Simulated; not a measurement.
# Quasiparticle gap of CsPbCl3 (Pm-3m)

Wanted: the gap of CsPbCl3 (Pm-3m) with a many-body correction, and the time that it takes.

Main program and level: unnamed code; HSE06, then G0W0 on it, plane waves, PAW.

## (1) Set-up

The structure is cubic, space group Pm-3m (No. 221). Conventional cell: a = 5.605 Å, b = 5.605 Å, c = 5.605 Å, α = 90.00°, β = 90.00°, γ = 90.00°. Cs has 12 Cl at 3.96 Å nearest. Nearest to Pb lie 6 Cl at 2.80 Å. Cl has 2 Pb at 2.80 Å and 4 Cs at 3.96 Å nearest. Farther neighbours and most contacts between anions are not listed.

The cell and positions come from the Crystallography Open Database and are kept as given unless a step says otherwise. Spin-orbit coupling is left out unless a step names it. The default PAW set here is soft_2. Its files were made with PBE.

## (2) The starting point: HSE06

HSE06 mixes in a quarter of exact exchange at short range.

This step: DFT, HSE06, plane waves, PAW.

The input, input.yaml:

```yaml
crystal:
  lattice:
    - [5.605, 0.0, 0.0]
    - [0.0, 5.605, 0.0]
    - [0.0, 0.0, 5.605]
  atoms:
    - { symbol: Cs, position: [0.0, 0.0, 0.0] }
    - { symbol: Pb, position: [0.5, 0.5, 0.5] }
    - { symbol: Cl, position: [0.5, 0.5, 0.0] }
    - { symbol: Cl, position: [0.0, 0.5, 0.5] }
    - { symbol: Cl, position: [0.5, 0.0, 0.5] }
kpoints:
  mp_grid: { grid: [4, 4, 4] }
  band_path:
    path: [[0.0, 0.0, 0.0], [0.0, 0.5, 0.0], [0.5, 0.5, 0.0], [0.5, 0.5, 0.5]]
    npoints: 1
hamiltonian:
  xc: hse06
scf:
  occupations: { method: fixed }
  n_extra_bands: 5
output:
  forces: true
  stress: true
  eigenvalues: true
```

Launch:

```bash
$ dft run input.yaml --threads 3 --pin off --max-ram 64512MiB --backend cuda --events-out ev --progress --plain --runs-dir out --devices 1 --max-vram 24GiB  # rebuilt from the run's record
```

Numbers of over 12 decimals in the logs are rounded to 6 here.

What it wrote:

```text
Warning: output.stress: scf.convergence.dr2_threshold = 1e-7 eV (the SCF's general default) is looser than the 5e-10 eV advised for a printed stress (1e-10 eV for each atom of the cell: 5). What an SCF threshold leaves in a stress goes as its square root, and in the free energy as the threshold itself, and one threshold admits the most on a small cell: [figures from the program's tests cut] Set scf.convergence.dr2_threshold to 5e-10 eV or tighter. The threshold is an SCF's pass mark: one that does not reach it within its budget of iterations ends unconverged, or closes short of it on a stop that the run arms, and scf.convergence.dr2_threshold's page says what that costs each kind of run
Warning: output.stress: scf.exx.energy_threshold = 1e-6 eV is looser than the 5e-8 eV advised for a stress under a hybrid functional (1e-8 eV for each atom of the cell: 5). Every SCF of the exchange loop can meet its threshold on dr2 while the loop round them stops early: no threshold on dr2 bounds what that leaves in the stress. Set scf.exx.energy_threshold to 5e-8 eV or tighter. The threshold is the loop's pass mark: a loop that does not reach it within its budget of cycles ends unconverged, and scf.exx.energy_threshold's page has the law
scf.n_extra_bands = 5 over 22 filled bands (N_el = 44.0): the run solves 27 bands
GPUs: using 1 of 1 available (devices: 1).
Engine: dft, x86_64-unknown-linux-gnu
Pseudopotentials: kind: paw
Pseudopotential: Cs, paw, valence charge 9, recommended cutoff 420 eV (normal), Cs.paw
Pseudopotential: Pb, paw, valence charge 14, recommended cutoff 420 eV (normal), Pb.paw
Pseudopotential: Cl, paw, valence charge 7, recommended cutoff 420 eV (normal), Cl.paw
Functional definition: HSE06
  parameter a = 0.25
  parameter omega = 0.11/bohr
  exchange = pbe_x - a*pbe_x_sr(omega) + a*exact_x_sr(omega)
  correlation = pbe_c
davidson cushion auto → on  (no smearing: the cushion is to keep the highest requested band from converging to the state above it; pin scf.eigensolver.cushion to override)
device memory: the entry about to start is reckoned to put 1.1 GiB on a device that reports 69.4 GiB free (of which the cap on the GPU budget leaves the run 24.0 GiB)
GPU FFT provider: cuFFT
GPU libraries: cuBLAS 13.8.1, cuFFT 12.4.0, cuSOLVER 12.3.2
Crystal: 5 atoms, lattice volume = 176.087 Å³
Basis set: ecut = 420 eV, 3407 PW (Γ), exchange–correlation on 80×80×80 points (8 copies of the dense FFT grid, shifted against one another)
Bands: 27, of which v1, the nominal top of the filled ones, is band 22 counted from 1 (21 counted from 0)
Symmetry: 48 space group operations
Space group: Pm-3m (ITA 221), of the structure as read, at distance tolerance 5.6e-5 Å
k-points: 10 of 64
Non-local potential: Cs, projectors of the file, l = 0: 3, l = 1: 2, l = 2: 2, l = 3: 2
Non-local potential: Pb, projectors of the file, l = 0: 2, l = 1: 2, l = 2: 2, l = 3: 2
Non-local potential: Cl, projectors of the file, l = 0: 2, l = 1: 2, l = 2: 2
PAW form: soft (Blöchl's): semilocal exchange-correlation on the pseudo side does not see the compensation charge
PAW frozen core: Cs, regenerated for the run's functional, and the local potential with it (the file was generated under x = pbe(κ = 0.804, μ = 0.219515), c = pbe(β = 0.066725))
PAW frozen core: Pb, regenerated for the run's functional, and the local potential with it (the file was generated under x = pbe(κ = 0.804, μ = 0.219515), c = pbe(β = 0.066725))
PAW frozen core: Cl, regenerated for the run's functional, and the local potential with it (the file was generated under x = pbe(κ = 0.804, μ = 0.219515), c = pbe(β = 0.066725))
PAW one-centre angular grid: Cs, 194 points (default); XC on 96 Gauss nodes
PAW one-centre angular grid: Pb, 590 points (default); XC on 64 Gauss nodes
PAW one-centre angular grid: Cl, 110 points (default); XC on 64 Gauss nodes
Initial density: superposition of atomic densities (neutral atoms: chi_scale 0, normalization atom), corrected by the library's trained network
Initial wavefunctions: pseudopotential atomic-orbital guess
GPU buffer pool allocated for 64000 grid points (all kernels)
GPU transforms: local potential and band sums: pruned to the plane-wave sphere, on 40×40×40
Functional: x = pbe(κ = 0.804, μ = 0.219515), c = pbe(β = 0.066725), warm-up for x = pbe(κ = 0.804, μ = 0.219515) + 0.25 (exact − pbe) at short range (hse, ω = 0.207870 Å⁻¹), c = pbe(β = 0.066725); HSE06 as pw.x's `hse` composes it (authors' and Libxc's form: `xc: wpbeh`)
SCF iter   1: F=—  HF=-20823.249869 eV  |F-HF|=—  |Δ(HF+E_count)|=         —  Δρ=5.42e-4  dr2=3.81e-4  ethr=1.77e-3  ⟨swp⟩=14.2  Hψ=1309  notcnv=0
preconditioner: auto → none  [insulator: Δε(μ)=1.927 eV  Ē_g=13.260 eV  n_scr=26 (ndim 8)  ℏωp=18.1 eV  f_vac=0.062]
SCF iter   2: F=-20823.252370 eV  HF=-20823.252331 eV  |F-HF|=3.85e-5  |Δ(HF+E_count)|=   2.46e-3  Δρ=1.88e-4  dr2=4.70e-5  ethr=8.66e-7  ⟨swp⟩=8.2  Hψ=1370  notcnv=0  defer=39
SCF 1 stopped early in 2 iterations: F = -20823.252370 eV  dr2 = 4.70e-5
  greatest PAW one-centre occupation: 0.982 electrons in one spin orbital (limit 2), on the Pb atom at site 1 (counted from 0), in its partial waves of l = 2
device memory: the entry about to start is reckoned to put 1.5 GiB (of the 1.6 GiB reckoned in all, the device holds 0.1 GiB already) on a device that reports 69.3 GiB free (of which the cap on the GPU budget leaves the run 23.9 GiB)
GPU FFT provider: cuFFT
GPU libraries: cuBLAS 13.8.1, cuFFT 12.4.0, cuSOLVER 12.3.2
Initial density: handed on by an earlier stage of this run
Initial wavefunctions: those handed on with the density
GPU buffer pool allocated for 64000 grid points (all kernels)
GPU transforms: local potential and band sums: pruned to the plane-wave sphere, on 40×40×40
Functional: x = pbe(κ = 0.804, μ = 0.219515) + 0.25 (exact − pbe) at short range (hse, ω = 0.207870 Å⁻¹), c = pbe(β = 0.066725); HSE06 as pw.x's `hse` composes it (authors' and Libxc's form: `xc: wpbeh`)
Exchange kernel: α = 0.2500, screened, ω = 0.2079 Å⁻¹, Wigner–Seitz truncation, v(0) = 1046.5266 eV·Å³, q-mesh 4×4×4, nearest image of the exchange supercell L = 22.42 Å, pair-density grid 25×25×25, without the augmentation charges, whose exchange is taken in its separable form by FFT convolution over the k-point mesh (sized by the pseudopotential files, 40×40×40 at the most), smooth part of the exact exchange by density-matrix convolution in up to 6.09 GiB of GPU memory as planned if the GPU has room (build and FFT work areas not counted)
Frozen-core exchange: fock
SCF iter   1: F=—  HF=-20833.959143 eV  |F-HF|=—  |Δ(HF+E_count)|=         —  Δρ=3.81e-3  dr2=2.13e-2  ethr=1.07e-6  ⟨swp⟩=8.4  Hψ=1520  notcnv=0
preconditioner: auto → none  [insulator: Δε(μ)=2.597 eV  Ē_g=15.059 eV  n_scr=26 (ndim 8)  ℏωp=18.1 eV  f_vac=0.062]
SCF iter   2: F=—  HF=-20833.951963 eV  |F-HF|=—  |Δ(HF+E_count)|=   7.18e-3  Δρ=1.47e-3  dr2=3.07e-3  ethr=1.07e-6  ⟨swp⟩=4.8  Hψ=1028  notcnv=0
SCF iter   3: F=—  HF=-20833.958371 eV  |F-HF|=—  |Δ(HF+E_count)|=   6.41e-3  Δρ=5.64e-4  dr2=6.75e-4  ethr=1.07e-6  ⟨swp⟩=4.4  Hψ=909  notcnv=0
iter 4 solved again at ethr=1.30e-8 eV; its pass at ethr=1.07e-6 eV (dr2=5.73e-6 eV) is discarded
SCF iter   4: F=—  HF=-20833.958158 eV  |F-HF|=—  |Δ(HF+E_count)|=   2.12e-4  Δρ=7.43e-5  dr2=1.29e-5  ethr=1.30e-8  ⟨swp⟩=4.8  Hψ=1557  notcnv=0
SCF iter   5: F=-20833.958218 eV  HF=-20833.958222 eV  |F-HF|=3.54e-6  |Δ(HF+E_count)|=   6.33e-5  Δρ=4.77e-5  dr2=6.56e-6  ethr=1.30e-8  ⟨swp⟩=4.7  Hψ=907  notcnv=0  defer=1
SCF 2 stopped early in 5 iterations: F = -20833.958218 eV  dr2 = 6.56e-6
  greatest PAW one-centre occupation: 0.983 electrons in one spin orbital (limit 2), on the Pb atom at site 1 (counted from 0), in its partial waves of l = 2
hybrid outer 1: dexx = +7.829e-3 eV, tail = 3.06e-5 eV
GPU FFT provider: cuFFT
GPU libraries: cuBLAS 13.8.1, cuFFT 12.4.0, cuSOLVER 12.3.2
GPU buffer pool allocated for 64000 grid points (all kernels)
GPU transforms: local potential and band sums: pruned to the plane-wave sphere, on 40×40×40
Exchange kernel: α = 0.2500, screened, ω = 0.2079 Å⁻¹, Wigner–Seitz truncation, v(0) = 1046.5266 eV·Å³, q-mesh 4×4×4, nearest image of the exchange supercell L = 22.42 Å, pair-density grid 25×25×25, without the augmentation charges, whose exchange is taken in its separable form by FFT convolution over the k-point mesh (sized by the pseudopotential files, 40×40×40 at the most), smooth part of the exact exchange by density-matrix convolution in up to 6.09 GiB of GPU memory as planned if the GPU has room (build and FFT work areas not counted)
Frozen-core exchange: fock
SCF iter   1: F=—  HF=-20833.958087 eV  |F-HF|=—  |Δ(HF+E_count)|=         —  Δρ=2.47e-5  dr2=7.66e-7  ethr=3.48e-7  ⟨swp⟩=2.4  Hψ=604  notcnv=0
preconditioner: auto → none  [insulator: Δε(μ)=2.599 eV  Ē_g=15.046 eV  n_scr=26 (ndim 8)  ℏωp=18.1 eV  f_vac=0.064]
SCF iter   2: F=—  HF=-20833.958088 eV  |F-HF|=—  |Δ(HF+E_count)|=   3.42e-7  Δρ=8.62e-6  dr2=1.24e-7  ethr=1.64e-9  ⟨swp⟩=5.4  Hψ=1036  notcnv=0
SCF iter   3: F=—  HF=-20833.958088 eV  |F-HF|=—  |Δ(HF+E_count)|=   3.62e-7  Δρ=4.62e-6  dr2=4.64e-8  ethr=1.50e-10  ⟨swp⟩=5.0  Hψ=908  notcnv=0  defer=1
SCF iter   4: F=-20833.958088 eV  HF=-20833.958088 eV  |F-HF|=1.12e-9  |Δ(HF+E_count)|=   1.30e-8  Δρ=1.53e-6  dr2=1.60e-9  ethr=9.66e-11  ⟨swp⟩=3.0  Hψ=715  notcnv=0
SCF 3 converged in 4 iterations: F = -20833.958088 eV  dr2 = 1.60e-9
  Residual-converged pass: ⟨swp⟩=3.0  Hψ=691  notcnv=0  max |occ|·‖R‖ = 2.4e-6 eV (tolerance 2.4e-6 eV)  dr2=1.58e-9  dr2_onsite=2.37e-10  max |Δocc| = 0.0e0
hybrid outer 2: dexx = +3.843e-7 eV, tail = 8.70e-9 eV, Δε = 2.66e-3 eV (about 6.41e-5 eV left of the loop's levels)
device memory: the entry about to start is reckoned to put 0.7 GiB on a device that reports 66.8 GiB free (of which the cap on the GPU budget leaves the run 24.0 GiB)
NSCF: frozen V_eff on 4 k-points
hybrid SCF converged: 2 outer / 9 inner (+2 warm-up), last move |dexx| = 3.84e-7 eV, tail = 8.70e-9 eV
Stability not checked: this state was not tested for a lower state beside it, because the functional holds exact exchange (a hybrid, or Hartree-Fock), whose exchange loop this test does not read (fock_operator; see scf.lower_state_search)
Free energy (F): -20833.958088 eV
Frozen-core exchange: fock
Harris-Foulkes:  -20833.958088 eV  (|F-HF|=1.12e-9)
Internal energy: -20833.958088 eV  (E = F + TS)
E sigma→0 (E₀):  -20833.958088 eV
Fermi energy:    3.714883 eV
--- Per-component energies (eV) ---
  E_band       = -297.990252
  E_kinetic    = 912.762078
  E_local      = -2667.595352  (includes V_loc(G=0)·N_el)
  E_nonlocal   = 465.388220
  E_hartree    = 1012.903699
  E_xc         = -575.207332
  E_vxc        = -501.073232  (∫ρ·V_xc dr)
  E_exx        = -93.488681  (= α·E_x^exact, valence–valence)
  E_paw        = -17508.361396  (= ΣΔE_a)
  E_vpaw       = -346.302134  (= ΣTr[D̂ρ^β])
  E_aug_tail   = 0.000317  (compensation charges beyond the density's cutoff)
  E_ewald      = -2380.199303
  E_core_change = -0.160339  (= ΣΔE_core)
  E_smearing   = -0.000000  (= −TS)
  E_closure    = 0.000003  (closes the sum)
  Σ components = -20833.958088   (vs F -20833.958088, Δ=0.00e0)
--- Forces (eV/Å), atoms counted from 1 ---
  atom   1  Cs    -0.00000000     0.00000000     0.00000000
  atom   2  Pb    -0.00000000    -0.00000000    -0.00000000
  atom   3  Cl     0.00000000     0.00000000    -0.00000000
  atom   4  Cl    -0.00000000    -0.00000000     0.00000000
  atom   5  Cl     0.00000000     0.00000000     0.00000000
  max |Σ_I F_I| component: 5.18e-27 eV/Å
--- Stress (GPa, compression-positive) ---
        1.415558       0.000000      -0.000000
        0.000000       1.415558       0.000000
        0.000000       0.000000       1.415558
  P = ⅓ Tr σ = 1.4156 GPa (14.156 kbar)
--- Band table (eV; the first three rows and the last of 10) ---
  k-point 0: bands = [... 18 lower, 0.4673, 0.6038, 0.6038, 0.6038, 7.7665, 8.7123, 8.7123, 9.6819, ... 1 higher]
  k-point 1: bands = [... 18 lower, 0.4171, 0.5425, 0.5425, 0.8043, 8.2901, 9.1067, 9.1372, 9.3549, ... 1 higher]
  k-point 2: bands = [... 18 lower, 0.3666, 0.4803, 0.4803, 1.7452, 7.4625, 9.1536, 9.6724, 9.9242, ... 1 higher]
  k-point 9: bands = [... 18 lower, 0.9303, 0.9303, 0.9303, 3.7149, 6.3139, 6.3139, 6.3139, 9.5846, ... 1 higher]
```

Elapsed: 23 s, on 1 × NVIDIA H100 80GB HBM3 (shared by 3 runs) with 3 threads of AMD EPYC 7R13 (Zen 3), shared host; peak memory 3.2 GiB.

Reading the cycles: dr2 is the Hartree energy of the density residual (eV), the measure of convergence; HF is the Harris–Foulkes estimate of the energy, which meets the free energy F at convergence.

This step gave:

```yaml
gap: 2.599 eV
valence_top_at: R
conduction_bottom_at: R
least_direct_gap: 2.599 eV
exact_exchange_fraction: 0.25
```

Over mesh and listed points the gap is 2.599 eV, direct, at k = (0.500, 0.500, 0.500). The program's warnings for this run: stress exchange threshold loose; stress scf threshold loose.

(Part 1 of 2 ends here.)

[Paths, hosts, dates, memory and timing lines, banners, echoed tables and standing remarks are left out of the program output.]

[Logs are printed without paths, hosts, clocks, repeated set-up lines and the standing remarks that a program may print on its own settings, such as how far it seeks lower states.]

[Runs of the session that timed out or met a known fault of the program may be left out.]

[Cells called generated may have been cut or substituted from an entry of the Crystallography Open Database or the Materials Project.]

[Hosts, paths, dates, database ids (printed as entryN), source tags and the programs' standing remarks are cut or masked in the printed files.]

[Where an RPA ε∞ is given, it is that of the G0W0 mesh and is not shown converged in it. Names of k-points follow the symmetry that the program found, which can be lower than the space group named. Band edges on a path are those of the sampled points; other points can move an edge, and change direct to indirect where valleys lie close.]

[Hybrid gaps are those of their k-mesh and are not shown converged in it.]
